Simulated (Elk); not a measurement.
## Which kernel shows the exciton? All-electron spectra of MgTe (F-43m)

Wanted: ε₂ and ε(0) of MgTe (F-43m) at five levels, with cost.

Method: PBE with a scissors shift, linear response and BSE, all-electron APW+lo, in Elk 11.2.3 (patched build).

Most raw output is cut from this account.

## (1) Set-up

The structure is cubic, space group F-43m (No. 216). The conventional cell has a = 6.464 Å, b = 6.464 Å, c = 6.464 Å, α = 90.00°, β = 90.00°, γ = 90.00°. Mg has 4 Te at 2.80 Å nearest. Nearest to Te lie 4 Mg at 2.80 Å. Farther neighbours and most contacts between anions are not listed.

The cell and positions are those that the Materials Project relaxed with its own functionals (PBE, PBE+U or r2SCAN), kept fixed. Spin-orbit coupling is left out unless a step names it.

## (2) Ground state

The input, elk.in:

```
tasks
  0

xctype
  20

rgkmax
  8.5

gmaxvr
  18.0

lmaxapw
  10

lmaxo
  8

nxlo
  2

lorbcnd
  .true.

autolinengy
  .true.

tshift
  .false.

ngridk
  6 6 6

swidth
  0.0005

maxscl
  80

sppath
  './'

avec
  0.0000000000 6.1075926123 6.1075926123
  6.1075926123 0.0000000000 6.1075926123
  6.1075926123 6.1075926123 0.0000000000

atoms
  2
  'Mg.in'
  1
  0.0000000000 0.0000000000 0.0000000000
  'Te.in'
  1
  0.7500000000 0.7500000000 0.7500000000
```

The run is started by

```bash
$ OMP_NUM_THREADS=4 elk > log
```

It took 26 s on 4 threads of Arm Neoverse V1, shared host; peak memory 0.2 GiB.

Gap 2.42 eV, least direct gap 2.42 eV on this mesh.

## (3) TB09 potential

The TB09 potential is fitted to give wider gaps than a GGA at the cost of a density functional; the difference of the two least direct gaps sets the scissors shift.

elk.in, as its differences from that of step 2:

```diff
@@ -4,3 +4,3 @@
 xctype
-  20
+  100 208 12
 
@@ -18,9 +18,3 @@
 
-nxlo
-  2
-
 lorbcnd
-  .true.
-
-autolinengy
   .true.
@@ -37,3 +31,12 @@
 maxscl
-  80
+  35
+
+mixtype
+  3
+
+epspot
+  1.e-5
+
+epsengy
+  1.0
```

The run is started by

```bash
$ OMP_NUM_THREADS=4 elk > log
```

Run time: 89 s. Hardware: 4 threads; peak memory 0.24 GiB.

Gap 3.53 eV, least direct gap 3.53 eV on this mesh. The potential's own target was not met, but the gap had settled. The shift taken is 1.115 eV.

## (4) Shifted mesh for spectra

Spectra converge faster on a mesh shifted off the symmetry points, so the states are solved again there.

elk.in, as its differences from that of step 3:

```diff
@@ -4,3 +4,3 @@
 xctype
-  100 208 12
+  20
 
@@ -18,3 +18,9 @@
 
+nxlo
+  2
+
 lorbcnd
+  .true.
+
+autolinengy
   .true.
@@ -25,3 +31,3 @@
 ngridk
-  6 6 6
+  4 4 4
 
@@ -31,12 +37,9 @@
 maxscl
-  35
+  80
 
-mixtype
-  3
+vkloff
+  0.05 0.15 0.25
 
-epspot
-  1.e-5
-
-epsengy
-  1.0
+nempty
+  10
```

The run is started by

```bash
$ OMP_NUM_THREADS=4 elk > log
```

Run time: 64 s. Hardware: 4 threads; peak memory 0.22 GiB; 4 min of CPU time.

Gap 2.61 eV, least direct gap 2.61 eV on this mesh.

## (5) Independent particles

The simplest spectrum: a sum over transitions, no local fields.

elk.in, as its differences from that of step 4:

```diff
@@ -1,3 +1,4 @@
 tasks
-  0
+  120
+  121
 
@@ -33,8 +34,2 @@
 
-swidth
-  0.0005
-
-maxscl
-  80
-
 vkloff
@@ -44,2 +39,20 @@
   10
+
+swidth
+  0.00551
+
+scissor
+  0.04099
+
+gmaxrf
+  2.5
+
+wplot
+  250 100 0
+  0.0 0.4605
+
+optcomp
+  1 1
+  2 2
+  3 3
```

The run is started by

```bash
$ OMP_NUM_THREADS=4 elk > log
```

Elapsed: 2 s, on 4 threads; peak memory 0.16 GiB.

ε(0) = 5.53, tallest peak 22.6 at 5.81 eV.

## (6) RPA with local fields

Local fields come in through the Hartree kernel.

elk.in, as its differences from that of step 5:

```diff
@@ -1,4 +1,3 @@
 tasks
-  120
-  121
+  320
 
@@ -47,3 +46,3 @@
 gmaxrf
-  2.5
+  1.5
 
@@ -57,2 +56,5 @@
   3 3
+
+fxctype
+  1
```

The run is started by

```bash
$ OMP_NUM_THREADS=4 elk > log
```

Run time: 7 s. Hardware: 4 threads; peak memory 0.17 GiB.

ε(0) = 4.79, tallest peak 17.5 at 5.86 eV.

## (7) Bootstrap kernel

The bootstrap kernel is long-ranged and tied to the screening, and can bind an exciton.

elk.in, as its differences from that of step 6:

```diff
@@ -58,3 +58,3 @@
 fxctype
-  1
+  210
```

The run is started by

```bash
$ OMP_NUM_THREADS=4 elk > log
```

Run time: 7.1 s. Hardware: 4 threads; peak memory 0.17 GiB; 26 s of CPU time.

ε(0) = 5.37, tallest peak 18.5 at 4.81 eV.

## (8) Adiabatic LDA kernel

A local kernel lacks the 1/q² term that binds excitons in a solid.

elk.in, as its differences from that of step 7:

```diff
@@ -58,3 +58,3 @@
 fxctype
-  210
+  3
```

The run is started by

```bash
$ OMP_NUM_THREADS=4 elk > log
```

It took 9.7 s on 4 threads; peak memory 0.17 GiB.

ε(0) = 5.08, tallest peak 18.2 at 5.81 eV.

## (9) Inverse dielectric matrix

The static inverse dielectric matrix screens the electron-hole attraction in the next steps.

elk.in, as its differences from that of step 8:

```diff
@@ -1,3 +1,3 @@
 tasks
-  320
+  180
 
@@ -46,3 +46,3 @@
 gmaxrf
-  1.5
+  2.5
 
@@ -56,5 +56,2 @@
   3 3
-
-fxctype
-  3
```

The run is started by

```bash
$ OMP_NUM_THREADS=4 elk > log
```

Elapsed: 2 min, on 4 threads; peak memory 0.17 GiB.

## (10) BSE

Light makes an electron and a hole together. The Bethe-Salpeter equation adds their screened attraction and their exchange, in a window of bands around the gap.

elk.in, as its differences from that of step 9:

```diff
@@ -1,3 +1,5 @@
 tasks
-  180
+  185
+  186
+  187
 
@@ -57,2 +59,8 @@
 
+nvbse
+  3
+
+ncbse
+  3
+
 sppath
```

The run is started by

```bash
$ OMP_NUM_THREADS=4 elk > log
```

It took 51 s on 4 threads; peak memory 0.18 GiB.

ε(0) = 5.92, tallest peak 23.8 at 4.16 eV; lowest state 3.243 eV.

The ε₂, BSE has structure finer than the step of the table below, so its rows give means over 0.25 eV, whole bins alone (the curve runs from 0 to 12.5 eV). Peaks (eV: height): 3.258: 7.44, 4.160: 23.8, 5.163: 16.0, 6.616: 6.72.

Broadening 0.15 eV; scissors 1.12 eV from TB09; shifted mesh; transition window only; mean of xx, yy and zz. Limits: finite bands, cutoff and mesh; exciton not shown settled in the k mesh. ε₂, BSE against photon energy; means over each step:

photon energy (eV), ε₂, BSE and a bar:
```
     0.25        0.0 
     0.50        0.0 
     0.75        0.1 
     1.00        0.1 
     1.25        0.1 
     1.50        0.1 
     1.75        0.2 
     2.00        0.3 
     2.25        0.4 #
     2.50        0.6 #
     2.75        1.0 #
     3.00        2.5 ####
     3.25        6.5 ##########
     3.50        4.6 #######
     3.75        4.3 ######
     4.00       12.8 ###################
     4.25       20.1 ##############################
     4.50        9.6 ##############
     4.75        8.3 ############
     5.00       12.3 ##################
     5.25       13.0 ###################
     5.50        6.2 #########
     5.75        3.7 #####
     6.00        3.1 #####
     6.25        3.8 ######
     6.50        5.8 #########
     6.75        5.6 ########
     7.00        4.0 ######
     7.25        3.0 ####
     7.50        2.6 ####
     7.75        2.4 ####
     8.00        2.1 ###
     8.25        1.6 ##
     8.50        1.4 ##
     8.75        1.2 ##
     9.00        0.8 #
     9.25        0.5 #
     9.50        0.4 #
     9.75        0.3 
    10.00        0.2 
    10.25        0.2 
    10.50        0.1 
    10.75        0.1 
    11.00        0.1 
    11.25        0.1 
    11.50        0.1 
    11.75        0.0 
    12.00        0.0 
    12.25        0.0
```

## (11) BSE, triplet (no exchange term)

elk.in, as its differences from that of step 10:

```diff
@@ -65,2 +65,5 @@
 
+hxbse
+  .false.
+
 sppath
```

The run is started by

```bash
$ OMP_NUM_THREADS=4 elk > log
```

Wall time 42 s (4 threads); peak memory 0.18 GiB; 2.8 min of CPU time.

The lowest triplet lies at 3.218 eV; without spin-orbit coupling triplets are dark, so no spectrum is read.

## (12) BSE, no direct term

elk.in, as its differences from that of step 11:

```diff
@@ -65,3 +65,3 @@
 
-hxbse
+hdbse
   .false.
```

The run is started by

```bash
$ OMP_NUM_THREADS=4 elk > log
```

Run time: 12 s. Hardware: 4 threads; peak memory 0.18 GiB; 60 s of CPU time.

ε(0) = 4.76, tallest peak 17.9 at 5.91 eV; lowest state 3.736 eV.

## (13) BSE, fewer transitions

elk.in, as its differences from that of step 12:

```diff
@@ -60,9 +60,6 @@
 nvbse
-  3
+  2
 
 ncbse
-  3
-
-hdbse
-  .false.
+  2
```

The run is started by

```bash
$ OMP_NUM_THREADS=4 elk > log
```

Run time: 35 s. Hardware: 4 threads; peak memory 0.17 GiB; 2.5 min of CPU time.

ε(0) = 5.21, tallest peak 24.1 at 4.21 eV; lowest state 3.248 eV.

## (14) BSE, beyond Tamm-Dancoff

elk.in, as its differences from that of step 13:

```diff
@@ -60,6 +60,9 @@
 nvbse
-  2
+  3
 
 ncbse
-  2
+  3
+
+bsefull
+  .true.
```

The run is started by

```bash
$ OMP_NUM_THREADS=4 elk > log
```

It took 88 s on 4 threads; peak memory 0.2 GiB.

ε(0) = 5.94, tallest peak 24.0 at 4.16 eV; lowest state 3.243 eV.

## (15) BSE, more valence bands than there are

elk.in, as its differences from that of step 14:

```diff
@@ -60,3 +60,3 @@
 nvbse
-  3
+  200
 
@@ -64,5 +64,2 @@
   3
-
-bsefull
-  .true.
```

The run is started by

```bash
$ OMP_NUM_THREADS=4 elk > log
```

Wall time 0.74 s (4 threads); peak memory 0.14 GiB.

The run stopped with an error after 0.74 s.

The program's words: Error(genidxbse): not enough valence states, reduce nvbse

The fault put into this input: more valence bands than there are.

## (16) The spectra together

All on the shifted 4×4×4 mesh, broadened by 0.15 eV. Times are wall times on 4 threads of Arm Neoverse V1, shared host, good to a factor of about two. BSE times leave out the screening step.

```tsv
level	ε(0)	tallest peak (eV)	height	lowest state (eV)	binding (eV)	time
independent particles	5.53	5.81	22.6	-	-	2 s
RPA with local fields	4.79	5.86	17.5	-	-	7 s
bootstrap kernel	5.37	4.81	18.5	-	-	7.1 s
adiabatic LDA kernel	5.08	5.81	18.2	-	-	9.7 s
BSE	5.92	4.16	23.8	3.243	0.484	51 s
BSE, triplet (no exchange term)	-	-	-	3.218	0.509	42 s
BSE, no direct term	4.76	5.91	17.9	3.736	-0.010	12 s
BSE, fewer transitions	5.21	4.21	24.1	3.248	0.479	35 s
BSE, beyond Tamm-Dancoff	5.94	4.16	24.0	3.243	0.484	88 s
```

## (17) Outcome

```
PBE gap               : 2.42 eV
TB09 gap              : 3.53 eV (loop not fully converged; the shift rests on it)
lowest exciton, BSE   : 3.24 eV (not settled in the k mesh)
kernel nearest to BSE : bootstrap kernel
```

**Reading.** Judged by the weight under ε₂ up to 1 eV above the direct gap, bootstrap kernel comes nearest to BSE (40 % of it); the others hold 25 % (adiabatic LDA kernel), 23 % (independent particles) and 20 % (RPA with local fields). BSE puts the lowest exciton at 3.24 eV, 0.48 eV under the least direct gap on this mesh; one mesh cell's Coulomb term is 0.52 eV, so the binding is not shown settled. Local fields lower ε(0) from 5.53 to 4.79. BSE gives 5.92 from its narrow window of bands, against 4.76 without the direct term. No kernel puts its tallest peak under the direct gap; smaller peaks under it are not judged by this test. The variant «triplet (no exchange term)» moves the lowest state by −0.025 eV. The variant «no direct term» moves the lowest state by +0.493 eV. The variant «fewer transitions» moves the lowest state by +0.005 eV. The variant «beyond Tamm-Dancoff» moves the lowest state by under 1 meV. The mesh is coarse, so peak shapes are jagged and only trends between levels carry over. The shifted mesh breaks the symmetry, so axes that should agree can differ.

[Paths, hosts, dates, memory and timing lines, banners, echoed tables and standing remarks are left out of the program output.]

[Logs are printed without paths, hosts, clocks, repeated set-up lines and the standing remarks that a program may print on its own settings, such as how far it seeks lower states.]

[Runs of the session that timed out or met a known fault of the program may be left out.]

[Hosts, paths, dates, database ids (printed as entryN), source tags and the programs' standing remarks are cut or masked in the printed files.]
